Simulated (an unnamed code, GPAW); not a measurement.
# A 6-layer slab of Ca(111): converging a work function, part 2 of 2

How do cutoff, mesh, smearing and the dipole layer change the work function of a 6-layer slab of Ca(111)?

GPAW 26.7.0 and the unnamed code; unnamed-code plane waves; slab in vacuum with a dipole correction, relaxation (the session's first sound run).

So far, upper work function (eV): step 2 (relaxing the atoms, PBE) 2.95; step 3 (plane waves, PBE) 2.96; step 6 (cutoff 700: ecut = 700, PBE, GPAW) 2.96; step 9 (K mesh 14×14: kpts = [14, 14], PBE, GPAW) 2.96; step 10 (scheme Fermi-Dirac, smearing 0.01, PBE, GPAW) 2.91.

## (12) Without the dipole layer

The dipole layer is taken out and the cell repeats along the normal.

run.py reads:

```python
import json
import numpy as np
from ase import Atoms
from gpaw import GPAW, PW

slab = Atoms(
    ['Ca', 'Ca', 'Ca', 'Ca', 'Ca', 'Ca'],
    positions=[
        [1.97283, 1.13901, 8.00000],
        [3.94566, 2.27803, 11.22161],
        [0.00000, 0.00000, 14.44323],
        [1.97283, 1.13901, 17.62334],
        [3.94566, 2.27803, 20.80505],
        [0.00000, -0.00000, 23.90199]],
    cell=[[3.94566, 0.0, 0.0], [1.97283, 3.41704, 0.0], [0.0, 0.0, 32.10807]],
    pbc=[True, True, True])

slab.calc = GPAW(mode=PW(400), xc='PBE', kpts={'size': (9, 9, 1), 'gamma': True},
                 occupations={'name': 'fermi-dirac', 'width': 0.1}, nbands='140%',
                 convergence={'density': 1e-05}, maxiter=200,
                 symmetry={'tolerance': 1e-3}, txt='slab.txt')
result = {}
energy = slab.get_potential_energy()
fermi = slab.calc.get_fermi_level()
v = slab.calc.get_electrostatic_potential().mean((0, 1)) - fermi
n = slab.calc.get_pseudo_density().mean((0, 1))
L = slab.cell[2, 2]
z = np.arange(len(v)) * L / len(v)
low, high = slab.positions[:, 2].min(), slab.positions[:, 2].max()
below, above = np.interp([low - 5.8, high + 5.8], z, v)
slopes = [np.interp(x, z, np.gradient(v, z)) for x in (low - 5.8, high + 5.8)]
eps = np.array([[slab.calc.get_eigenvalues(k, s) for k in range(len(slab.calc.get_ibz_k_points()))]
                for s in range(slab.calc.get_number_of_spins())]) - fermi
top, bottom = eps[eps < 0].max(), eps[eps > 0].min()
dipole = slab.get_dipole_moment()[2]
print(f'energy {energy:.4f} eV, Fermi level {fermi:.4f} eV, dipole {dipole:.5f} e A')
print(f'potential 5.8 A off the faces, from the Fermi level: lower {below:.4f} eV, upper {above:.4f} eV')
print(f'slope of the potential there: lower {slopes[0]:.5f}, upper {slopes[1]:.5f} eV/A')
print(f'nearest levels on the mesh: {top:.4f} and {bottom:.4f} eV')
print('magnetic moment', round(slab.get_magnetic_moment(), 3))
result.update(energy=energy, fermi=fermi, dipole=dipole, below=below, above=above, slopes=slopes, edges=[top, bottom],
              z=z.tolist(), v=v.tolist(), n=n.tolist(), positions=slab.positions.tolist(),
              forces=slab.get_forces(apply_constraint=False).tolist(), moments=slab.get_magnetic_moments().tolist())
json.dump(result, open('result.json', 'w'))
```

Run with:

```console
$ OMP_NUM_THREADS=1 OPENBLAS_NUM_THREADS=1 python run.py
```

The run finished with changed settings (dipole = false and pbc_z = true); it serves as a test.

The two runs compared:

| quantity | this run | sound run | difference |
| --- | --- | --- | --- |
| dipole along the normal (e·Å) | 0.0093539 | 0.0031721 | 0.00618 |
| upper work function (eV) | 2.9733 | 2.9607 | 0.0125 |
| lower work function (eV) | 2.9912 | 3.0037 | -0.0125 |

## (13) Side by side

Results are gathered.

This step: comparison of work functions, dipole (GPAW 26.7.0).

Ladder, by row:

| step | code | work function, upper (eV) | work function, lower (eV) | dipole (e Å) |
| --- | --- | --- | --- | --- |
| pw | GPAW | 2.961 | 3.004 | 0.003172 |
| ecut200 | GPAW | 2.983 | 3.037 | 0.00109 |
| ecut300 | GPAW | 2.962 | 3.004 | 0.003272 |
| ecut700 | GPAW | 2.962 | 3.004 | 0.003189 |
| k3 | GPAW | 3.077 | 3.134 | 0.004242 |
| k5 | GPAW | 2.946 | 2.988 | 0.003045 |
| k14 | GPAW | 2.961 | 3.004 | 0.00315 |
| smear | GPAW | 2.909 | 2.963 | 0.004015 |
| nodip | GPAW | 2.973 | 2.991 | 0.009354 |

## (14) A changed run

One more run, with changed settings.

This step: GPAW, PAW setups; slab in vacuum (GPAW 26.7.0).

Edit run.py of step 12 so:

```diff
@@ -15,3 +15,3 @@
     cell=[[3.94566, 0.0, 0.0], [1.97283, 3.41704, 0.0], [0.0, 0.0, 32.10807]],
-    pbc=[True, True, True])
+    pbc=[True, True, False])
 
@@ -19,3 +19,4 @@
                  occupations={'name': 'fermi-dirac', 'width': 0.1}, nbands='140%',
-                 convergence={'density': 1e-05}, maxiter=200,
+                 convergence={'density': 1e-05}, maxiter=50,
+                 poissonsolver={'dipolelayer': 'xy'},
                  symmetry={'tolerance': 1e-3}, txt='slab.txt')
@@ -29,4 +30,4 @@
 low, high = slab.positions[:, 2].min(), slab.positions[:, 2].max()
-below, above = np.interp([low - 5.8, high + 5.8], z, v)
-slopes = [np.interp(x, z, np.gradient(v, z)) for x in (low - 5.8, high + 5.8)]
+below, above = np.interp([low - 1.0, high + 1.0], z, v)
+slopes = [np.interp(x, z, np.gradient(v, z)) for x in (low - 1.0, high + 1.0)]
 eps = np.array([[slab.calc.get_eigenvalues(k, s) for k in range(len(slab.calc.get_ibz_k_points()))]
@@ -36,3 +37,3 @@
 print(f'energy {energy:.4f} eV, Fermi level {fermi:.4f} eV, dipole {dipole:.5f} e A')
-print(f'potential 5.8 A off the faces, from the Fermi level: lower {below:.4f} eV, upper {above:.4f} eV')
+print(f'potential 1.0 A off the faces, from the Fermi level: lower {below:.4f} eV, upper {above:.4f} eV')
 print(f'slope of the potential there: lower {slopes[0]:.5f}, upper {slopes[1]:.5f} eV/A')
```

The run finished. A setting was moved off its sound value on purpose, so it serves as a test and not as the result.

The fault put into the input: the potential probed 1 A off the face (probe = 1.0).

## (15) Summary of results

* work function, upper and lower face: 2.961 and 3.004 eV
* dipole along the normal: 0.00317 e Å

What this shows: With plane waves and PBE the work function is 2.96 eV on the upper face and 3.00 eV on the lower. The measured value for polycrystalline Ca, which weights the faces of low work function, is 2.87 eV (as compiled in "Anisotropic work function of elemental crystals", 2019, arxiv:1902.07811); the relaxed upper face lies 0.091 eV over it with PBE. Measured work functions scatter by a tenth of an eV or more between methods. The other smearing (Fermi-Dirac of 0.01 eV in place of Fermi-Dirac of 0.1) moves the two faces by -0.052 and -0.041 eV on the same mesh; a mesh is converged only for its smearing. Over the sound runs of the table the upper face's work function spans 2.909 (smear) to 2.962 eV (ecut700). The in-plane lattice was kept as typed, which isn't the functional's own and leaves some strain; spin-orbit coupling and temperature are left out.

[Logs are printed without paths, hosts, clocks, repeated set-up lines and the standing remarks that a program may print on its own settings, such as how far it seeks lower states.]

[Hosts, paths, dates, database ids (printed as entryN), source tags and the programs' standing remarks are cut or masked in the printed files.]
